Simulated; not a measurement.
# KMnSb: which magnetic order is lowest, part 2 of 2

A self-consistent run ends on one state, which hangs on the start. Several orders of KMnSb are therefore started and their energies compared.

Plane-wave spin-polarised DFT; first run at PBEsol; each input names its own settings.

So far, largest site moment (μB): step 2 (start 1: ferro ++) 3.97; step 3 (order 2, typed as antiferro +−) 3.95.

## Step 4: Run 3 (antiferro q=(0,1/2,0) +−+−)

Level of this step: PBEsol; plane-wave spin-polarised DFT, collinear, default PAW files, self-consistent single point.

Wavevectors q are in fractions of the reciprocal vectors of the first cell as typed.

The cell is doubled to 12 atoms to hold this order.

input.yaml reads:

```yaml
crystal:
  lattice:
    - [4.629, 0.0, 0.0]
    - [0.0, 9.258, 0.0]
    - [0.0, 0.0, 8.121]
  atoms:
    - { symbol: K, position: [0.0, 0.25, 0.656] }
    - { symbol: K, position: [0.0, 0.75, 0.656] }
    - { symbol: K, position: [0.5, 0.0, 0.344] }
    - { symbol: K, position: [0.5, 0.5, 0.344] }
    - { symbol: Mn, position: [0.0, 0.0, 0.0], spin: 3.5 }
    - { symbol: Mn, position: [0.0, 0.5, 0.0], spin: -3.5 }
    - { symbol: Mn, position: [0.5, 0.25, 0.0], spin: 3.5 }
    - { symbol: Mn, position: [0.5, 0.75, 0.0], spin: -3.5 }
    - { symbol: Sb, position: [0.0, 0.25, 0.196] }
    - { symbol: Sb, position: [0.0, 0.75, 0.196] }
    - { symbol: Sb, position: [0.5, 0.0, 0.804] }
    - { symbol: Sb, position: [0.5, 0.5, 0.804] }
magnetization:
  spin_polarized: true
kpoints:
  mp_grid: { grid: [8, 4, 6] }
hamiltonian:
  xc: pbesol
scf:
  occupations: { method: fermi_dirac, width: 0.15 }
  lower_state_search: "off"
checkpoint:
  write: ground.run
  compress: false
  write_wavefunctions: false
  write_every: 100000
```

Command:

```sh
dft run input.yaml --threads 4 --pin off --max-ram 8192MiB --backend cpu --events-out ev --progress --plain --runs-dir out
```

Numbers of over 12 decimals in the logs are rounded to 6 here.

What it wrote:

```text
[...]
Crystal: 12 atoms, lattice volume = 348.028 Å³
Basis set: ecut = 420 eV, 6799 PW (Γ)
Bands: 104, of which v1, the nominal top of the filled ones, is band 78 counted from 1 (77 counted from 0)
Symmetry: 4 space group operations
[...]
k-points: 70 of 192
[...]
Starting moments: Σ|m| = 14 μB on 4 of 12 sites
[...]
Free energy (F): -47172.866906 eV
[...]
Internal energy: -47172.590888 eV  (E = F + TS)
E sigma→0 (E₀):  -47172.728897 eV
Entropy (-TS):   -0.276019 eV (-23.002 meV/atom)
Fermi energy:    7.611270 eV
[...]
[key lines of the parts left out:]
SCF converged after 13 iterations
Magnetization: 0.0000 μB (78.0000 up, 78.0000 down)
```

Run time: 33 s. Hardware: 4 threads of Intel Xeon Platinum 8488C (Sapphire Rapids), shared host; peak memory 3.1 GiB; 2.2 min of CPU time.

Site moment by atom:

```csv
atom,site moment (μB)
K1,0.00
K2,0.00
K3,0.00
K4,0.00
Mn5,3.96
Mn6,-3.96
Mn7,3.96
Mn8,-3.96
Sb9,0.00
Sb10,0.00
Sb11,0.00
Sb12,0.00
```

The run ends antiferromagnetic, with moments up to 3.96 μB, 49.1 meV an atom below the first run in free energy.

## Step 5: Run 4 (antiferro q=(1/2,1/2,0) +−+−)

The density is converged from the given moments; the state reached depends on that start.

This order needs a doubled cell of 12 atoms.

This run holds the same structure in another cell (a 4.629 → 9.258 Å, b 9.258 → 6.546 Å, γ 90.0 → 45.0°).

input.yaml, the sections that differ from step 4:

```yaml
crystal:
  lattice:
    - [9.258, 0.0, 0.0]
    - [4.629, 4.629, 0.0]
    - [0.0, 0.0, 8.121]
  atoms:
    - { symbol: K, position: [0.75, 0.5, 0.656] }
    - { symbol: K, position: [0.25, 0.5, 0.656] }
    - { symbol: K, position: [0.25, 0.0, 0.344] }
    - { symbol: K, position: [0.75, 0.0, 0.344] }
    - { symbol: Mn, position: [0.0, 0.0, 0.0], spin: 3.5 }
    - { symbol: Mn, position: [0.5, 0.0, 0.0], spin: -3.5 }
    - { symbol: Mn, position: [0.0, 0.5, 0.0], spin: 3.5 }
    - { symbol: Mn, position: [0.5, 0.5, 0.0], spin: -3.5 }
    - { symbol: Sb, position: [0.75, 0.5, 0.196] }
    - { symbol: Sb, position: [0.25, 0.5, 0.196] }
    - { symbol: Sb, position: [0.25, 0.0, 0.804] }
    - { symbol: Sb, position: [0.75, 0.0, 0.804] }
kpoints:
  mp_grid: { grid: [4, 8, 6] }
# magnetization, hamiltonian, scf, checkpoint: as in step 4
```

What it wrote:

```text
[...]
Crystal: 12 atoms, lattice volume = 348.028 Å³
Basis set: ecut = 420 eV, 6839 PW (Γ)
Bands: 104, of which v1, the nominal top of the filled ones, is band 78 counted from 1 (77 counted from 0)
Symmetry: 8 space group operations
[...]
k-points: 52 of 192
[...]
Starting moments: Σ|m| = 14 μB on 4 of 12 sites
[...]
Free energy (F): -47172.981574 eV
[...]
Internal energy: -47172.818854 eV  (E = F + TS)
E sigma→0 (E₀):  -47172.900214 eV
Entropy (-TS):   -0.162720 eV (-13.560 meV/atom)
Fermi energy:    7.549345 eV
[...]
[key lines of the parts left out:]
SCF converged after 11 iterations
Magnetization: 0.0000 μB (78.0000 up, 78.0000 down)
```

The job ended after 25 s (4 threads; peak memory 2.6 GiB).

The run ends antiferromagnetic, with moments up to 3.95 μB, 58.6 meV an atom below the first run in free energy.

## Step 6: Ranking

Lowest of the starts tried; no proof of the ground state. Ranking, by row:

```csv
typed order,final state,order kept,energy over the lowest (meV an atom),energy (meV a magnetic atom),largest moment (μB),net moment (μB a cell),atoms
antiferro +-,antiferromagnetic,yes,0,0,3.947,0,6
"antiferro q=(1/2,1/2,0) +-+-",antiferromagnetic,yes,31.5,94.51,3.954,0,12
"antiferro q=(0,1/2,0) +-+-",antiferromagnetic,yes,41.06,123.2,3.96,0,12
ferro ++,ferromagnetic,yes,90.12,270.4,3.967,8.679,6
```

## Step 7: Against a Heisenberg model

Couplings from a run on the lowest state (constrained moments), the nearest shells, then any above a tenth of the largest J:

```csv
pair,distance (Å),mean J (meV),range within the shell (meV)
Mn–Mn,3.27,-39.2,0
Mn–Mn,4.63,-10.2,0
Mn–Mn,6.55,0.231,0
Mn–Mn,7.32,0.713,0
Mn–Mn,8.12,0.0496,0
Mn–Mn,8.76,0.0139,0
Mn–Mn,9.26,0.423,0
Mn–Mn,9.35,0.0213,0
```

With E = −Σ J e·e over ordered pairs, summed pair by pair out to 10.93 Å, the orders cost (meV a magnetic atom):

```csv
typed order,self-consistent,from the couplings
antiferro +-,0.0,0.0
"antiferro q=(1/2,1/2,0) +-+-",94.5,71.0
"antiferro q=(0,1/2,0) +-+-",123.2,111.9
ferro ++,270.4,302.3
```

## Step 8: Results

```yaml
lowest_state_found: antiferromagnetic (typed antiferro +−)
largest_site_moment_in_that_state: 3.95 μB
net_moment_a_cell_in_that_state: 0 μB
next_state: antiferromagnetic, 94.5 meV a magnetic atom higher
```

**Reading.** Of the runs that finished, the antiferromagnetic state from the start «antiferro +−» lies lowest, with moments up to 3.95 μB, 95 meV a magnetic atom below the next, another antiferromagnetic state. The moments on Mn change by no more than 1 % between the orders, so they keep their size. A coupling run on the lowest state with moments reads a negative rotation (-0.57 meV a cell at q = (0.00, 0.00, -0.50) of its cell, a point of a coarse mesh), so another order, collinear or not, may lie lower; for orders in the ranking the self-consistent energies outweigh this reading. The couplings rank the orders as the self-consistent runs do; the largest miss is 31.9 meV, on an order at 270 meV.

To bear in mind: Only free energies at a smearing of 0.15 eV are compared; with states at the Fermi level the differences shift at zero width. Only 4 distinct end states were reached, which is no proof of the ground state: further patterns and wavevectors are not in the ranking. The cell is a database entry; whether it is the phase that this substance takes at low temperature was not checked, so the results belong to this structure alone. The program's own search for lower states was off in the run that this rests on.

[Logs and program files are shortened in this print: banners, set-up blocks, solver, clock and traceback lines can be left out without a mark of their own.]

[Logs are printed without paths, hosts, clocks, repeated set-up lines and the standing remarks that a program may print on its own settings, such as how far it seeks lower states.]

[Hosts, paths, dates, database ids (printed as entryN), source tags and the programs' standing remarks are cut or masked in the printed files.]

[Where a cell is said to come from a database of computed structures, the database is the Materials Project.]
